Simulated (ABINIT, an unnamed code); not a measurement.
# SnS2 (P6_3mc): bands and cutoff in G0W0 with ABINIT, part 2 of 2

Aim: raise bands and screening cutoff together for SnS2 (P6_3mc) and follow gap.

ABINIT 10.8.3; PBEsol and many-body steps on it, plane waves. Known limits of the many-body steps: not at the basis limit; no spin-orbit coupling; coarse k mesh.

So far. Step 3 (Screening, 3×3×1 mesh, 116 bands, screening to 76.2 eV): Local fields lower ε∞ by 11 %. On a Γ-centred mesh this coarse the value itself is usually too large, while a short band sum pulls it down. Step 4 (116 bands, 76.2 eV): The gap on the mesh goes from 1.90 eV to 3.02 eV, a correction of +1.12 eV.

## 6. 304 bands, 141.5 eV

This step: G0W0 on PBEsol, plane waves, norm-conserving pseudopotentials.

Contents of run.abi:

```
acell 3*1.0 Angstrom
rprim 
  3.675846880480 -0.000000000020 0.000000000000
  -1.837923440222 3.183376778928 0.000000000000
  0.000000000000 0.000000000000 12.338948620000
ntypat 2
znucl 50 16
natom 6
typat 1 1 2 2 2 2
xred 
  0.333333333333 0.666666666667 0.625000000000
  0.666666666667 0.333333333333 0.125000000000
  0.666666666667 0.333333333333 0.743404120000
  0.333333333333 0.666666666667 0.243404120000
  0.000000000000 0.000000000000 0.006587810000
  0.000000000000 0.000000000000 0.506587810000
pp_dirpath "pseudos"
pseudos "Sn.upf, S.upf"
ecut 38
ngkpt 3 3 1
nshiftk 1
shiftk 0 0 0
kptopt 1
chksymbreak 0
istwfk *1
occopt 1
irdwfk 1
optdriver 4
nband 304
gwcalctyp 0
ecutsigx 38
symsigma 1
nkptgw 2
kptgw 
  0.0000000000 0.0000000000 0.0000000000
  0.3333333333 0.0000000000 0.0000000000
bdgw 
  32 36
  33 36
ecuteps 5.2
irdscr 1
ppmodel 1
indata_prefix "in"
outdata_prefix "out"
tmpdata_prefix "tmp"
```

Command:

```sh
$ OMP_NUM_THREADS=1 mpirun -n 8 abinit run.abi > log
```

Numbers of over 12 decimals in the logs are rounded to 6 here.

Log:

```text
.Version 10.8.3 of ABINIT. v10.8.2 released Aug 2026.

 Symmetries : space group P6_3 m c (#186); Bravais hP (primitive hexag.)
[... echo of the input left out ...]
== DATASET  1 ==================================================================
-   mpi_nproc: 8, omp_nthreads: 1 (-1 if OMP is not activated)

--- !DatasetInfo
iteration_state: {dtset: 1, }
dimensions: {natom: 6, nkpt: 3, mband: 304, nsppol: 1, nspinor: 1, nspden: 1, mpw: 11033, }
cutoff_energies: {ecut:  38.0, pawecutdg:  -1.0, }
electrons: {nelect:   6.80000000E+01, charge:   0.00000000E+00, occopt:   1.00000000E+00, tsmear:   1.00000000E-02, }

 SIGMA: Calculation of the GW corrections

 Based on a program developped by R.W. Godby, V. Olevano, G. Onida, and L. Reining.
 Incorporated in ABINIT by V. Olevano, G.-M. Rignanese, and M. Torrent.
.Using double precision arithmetic ; gwpc =  8

[... cell and pseudopotentials left out ...]
--------------------------------------------------------------------------------

 ==== K-mesh for the wavefunctions ====
 Number of points in the irreducible wedge :     3
[... list of points left out ...]
 Together with 12 symmetry operations and time-reversal symmetry
 yields     9 points in the full Brillouin Zone.

 ==== Q-mesh for screening function ====
 Number of points in the irreducible wedge :     3
[... list of points left out ...]
 Together with 12 symmetry operations and time-reversal symmetry
 yields     9 points in the full Brillouin Zone.

 vcoul_init : cutoff-mode = AUXILIARY_FUNCTION
 q-points for optical limit:   1
     1)      0.000010    0.000020    0.000030
 setmesh: FFT mesh size selected  =    45x   45x  144
          total number of points  =       291600

 Number of electrons calculated from density =   68.0000; Expected =   68.0000
[...]
number of omega for Sigma on real axis              0
 max omega for Sigma on real axis  [eV]           0.00
 zcut for avoiding poles [eV]                     0.10

 EPSILON^-1 parameters (SCR file):
 dimension of the eps^-1 matrix on file            575
 dimension of the eps^-1 matrix used               575
 number of plane-waves for wavefunctions         11033
 number of bands                                   304
 number of q-points in IBZ                           3
 number of frequencies                               2
 number of real frequencies                          1
 number of imag frequencies                          1

 matrix elements of self-energy operator (all in [eV])

 Perturbative Calculation

--- !SelfEnergy_ee
iteration_state: {dtset: 1, }
kpoint     : [   0.000,    0.000,    0.000, ]
spin       : 1
KS_gap     :    1.958
QP_gap     :    3.035
Delta_QP_KS:    1.077
data: !SigmaeeData |
     Band     E0 <VxcDFT>   SigX SigC(E0)      Z dSigC/dE  Sig(E)    E-E0       E
       32   3.733 -13.600 -16.567   2.137   0.764  -0.309 -14.234  -0.634   3.099
       33   3.733 -13.600 -16.567   2.137   0.764  -0.309 -14.234  -0.634   3.099
       34   3.833 -13.191 -16.329   2.228   0.763  -0.310 -13.886  -0.695   3.138
[...]
--- !SelfEnergy_ee
iteration_state: {dtset: 1, }
kpoint     : [   0.333,    0.000,    0.000, ]
spin       : 1
KS_gap     :    1.982
QP_gap     :    3.021
Delta_QP_KS:    1.040
data: !SigmaeeData |
     Band     E0 <VxcDFT>   SigX SigC(E0)      Z dSigC/dE  Sig(E)    E-E0       E
[...]
35   5.733 -12.635  -8.694  -3.440   0.790  -0.266 -12.239   0.395   6.129
       36   5.996 -12.763  -8.698  -3.540   0.789  -0.267 -12.349   0.414   6.410

== END DATASET(S) ==============================================================
================================================================================

 -outvars: echo values of variables after computation  --------
           etotal      0.0000000000E+00
            nband         304
             nkpt           3
          spgroup         186
 [... the other variables as echoed above ...]

 Calculation completed.
```

This step gave:

| Item | Value |
| --- | --- |
| G0W0 gap on the points computed | 2.991 eV |
| starting gap on the mesh | 1.901 eV |
| k of the valence top | 0, 0, 0 |
| k of the conduction bottom | 0.3333, 0, 0 |
| Z at the valence top | 0.763 |
| Z at the conduction bottom | 0.79 |
| least direct G0W0 gap on the computed points | 3.022 eV |

Against G0W0 in ABINIT (3×3×1 mesh, 116 bands, screening to 76.2 eV, Godby-Needs plasmon pole), the gap moves by −0.029 eV.

## 7. Screening, 3×3×1 mesh, 697 bands, screening to 217.7 eV

This step: RPA screening on PBEsol, plane waves, norm-conserving pseudopotentials.

Changes to run.abi since step 6:

```diff
@@ -27,17 +27,8 @@
 irdwfk 1
-optdriver 4
-nband 304
-gwcalctyp 0
-ecutsigx 38
-symsigma 1
-nkptgw 2
-kptgw 
-  0.0000000000 0.0000000000 0.0000000000
-  0.3333333333 0.0000000000 0.0000000000
-bdgw 
-  32 36
-  33 36
-ecuteps 5.2
-irdscr 1
-ppmodel 1
+optdriver 3
+nband 697
+ecuteps 8
+inclvkb 2
+awtr 1
+symchi 1
 indata_prefix "in"
```

Log:

```text
.Version 10.8.3 of ABINIT. v10.8.2 released Aug 2026.

 Symmetries : space group P6_3 m c (#186); Bravais hP (primitive hexag.)
[... echo of the input left out ...]
== DATASET  1 ==================================================================
-   mpi_nproc: 8, omp_nthreads: 1 (-1 if OMP is not activated)

--- !DatasetInfo
iteration_state: {dtset: 1, }
dimensions: {natom: 6, nkpt: 3, mband: 697, nsppol: 1, nspinor: 1, nspden: 1, mpw: 11033, }
cutoff_energies: {ecut:  38.0, pawecutdg:  -1.0, }
[...]
--------------------------------------------------------------------------------
[... chi0 elements left out ...]
 For q-point:  0.000010 0.000020 0.000030
  dielectric constant =  12.3553
  dielectric constant without local fields =  13.9466

  Average fulfillment of the sum rule on Im[epsilon] for q-point    1 :     88.96  [%]
[... wings left out ...]
  q-point number  2        q = ( 0.333333, 0.000000, 0.000000) [r.l.u.]
--------------------------------------------------------------------------------
[... chi0 elements left out ...]
  Average fulfillment of the sum rule on Im[epsilon] for q-point    2 :     88.24  [%]

 [... 1 further q-points ...]
```

This step gave:

```yaml
eps_infinity_with_local_fields_on_this_mesh_along_the_program_s_q_direction: 12.36
the_same_without_local_fields: 13.95
plasma_frequency: 25.48 eV
plane_waves_in_the_screening_matrix: 1091
```

## 8. 697 bands, 217.7 eV

This step: G0W0 on PBEsol, plane waves, norm-conserving pseudopotentials.

Changes to run.abi since step 7:

```diff
@@ -27,8 +27,17 @@
 irdwfk 1
-optdriver 3
+optdriver 4
 nband 697
+gwcalctyp 0
+ecutsigx 38
+symsigma 1
+nkptgw 2
+kptgw 
+  0.0000000000 0.0000000000 0.0000000000
+  0.3333333333 0.0000000000 0.0000000000
+bdgw 
+  32 36
+  33 36
 ecuteps 8
-inclvkb 2
-awtr 1
-symchi 1
+irdscr 1
+ppmodel 1
 indata_prefix "in"
```

Log:

```text
.Version 10.8.3 of ABINIT. v10.8.2 released Aug 2026.

 Symmetries : space group P6_3 m c (#186); Bravais hP (primitive hexag.)
[... echo of the input left out ...]
== DATASET  1 ==================================================================
-   mpi_nproc: 8, omp_nthreads: 1 (-1 if OMP is not activated)

--- !DatasetInfo
iteration_state: {dtset: 1, }
dimensions: {natom: 6, nkpt: 3, mband: 697, nsppol: 1, nspinor: 1, nspden: 1, mpw: 11033, }
cutoff_energies: {ecut:  38.0, pawecutdg:  -1.0, }
[...]
Band     E0 <VxcDFT>   SigX SigC(E0)      Z dSigC/dE  Sig(E)    E-E0       E
[...]
35   5.733 -12.635  -8.694  -3.689   0.788  -0.268 -12.436   0.199   5.932
       36   5.996 -12.763  -8.698  -3.795   0.788  -0.270 -12.551   0.213   6.208

== END DATASET(S) ==============================================================
================================================================================

 -outvars: echo values of variables after computation  --------
           etotal      0.0000000000E+00
            nband         697
             nkpt           3
          spgroup         186
 [... the other variables as echoed above ...]

 Calculation completed.
```

Numbers from this step:

* G0W0 gap on the points computed: 3.010 eV
* starting gap on the mesh: 1.901 eV
* k of the valence top: 0, 0, 0
* k of the conduction bottom: 0.3333, 0, 0
* least direct G0W0 gap on the computed points: 3.038 eV

Against G0W0 in ABINIT (3×3×1 mesh, 304 bands, screening to 141.5 eV, Godby-Needs plasmon pole), the gap moves by +0.019 eV.

## 9. The runs together

```tsv
run	mesh	bands	screening cutoff (eV)	DFT gap (eV)	gap on the mesh (eV)	direct (eV)	ε∞ used
116 bands, 76.2 eV	3×3×1	116	76.2	1.901	3.020	3.055	12.34
304 bands, 141.5 eV	3×3×1	304	141.5	1.901	2.991	3.022	12.35
697 bands, 217.7 eV	3×3×1	697	217.7	1.901	3.010	3.038	12.36
```

## 10. What came out

- 116 bands, 76.2 eV: 3.020 eV
- 304 bands, 141.5 eV: 2.991 eV
- 697 bands, 217.7 eV: 3.010 eV
- known limits: not at the basis limit; no spin-orbit coupling; coarse k mesh

What this shows: From the first rung to the last the gap moves by −0.01 eV. The gap turns back along the series, so no limit is drawn from it. In the G0W0 runs levels were corrected at 2 k points alone, so a gap called «on the mesh» is the least over those, and an edge elsewhere would be missed. A denser mesh or path gives a starting gap of 1.32 eV: the GW mesh misses a band edge, so its gaps are not the fundamental one. The 3×3×1 mesh is coarse for this cell, which bears on the long-range parts of exchange and screening. The many-body steps are scalar-relativistic: spin-orbit coupling is not in them.

[Paths, hosts, dates, memory and timing lines, banners, echoed tables and standing remarks are left out of the program output.]

[Logs are printed without paths, hosts, clocks, repeated set-up lines and the standing remarks that a program may print on its own settings, such as how far it seeks lower states.]

[Runs of the session that timed out or met a known fault of the program may be left out.]

[Hosts, paths, dates, database ids (printed as entryN), source tags and the programs' standing remarks are cut or masked in the printed files.]

[G0W0 gaps are taken among the corrected bands and points alone; a level outside them can change the order at an edge.]

[Where the unnamed code stands beside ABINIT at settings called matched, ABINIT's density can come from a denser mesh and the files from another edition; pairs whose starting gaps differed by over 0.03 eV were left out, so agreement reads better than it is.]
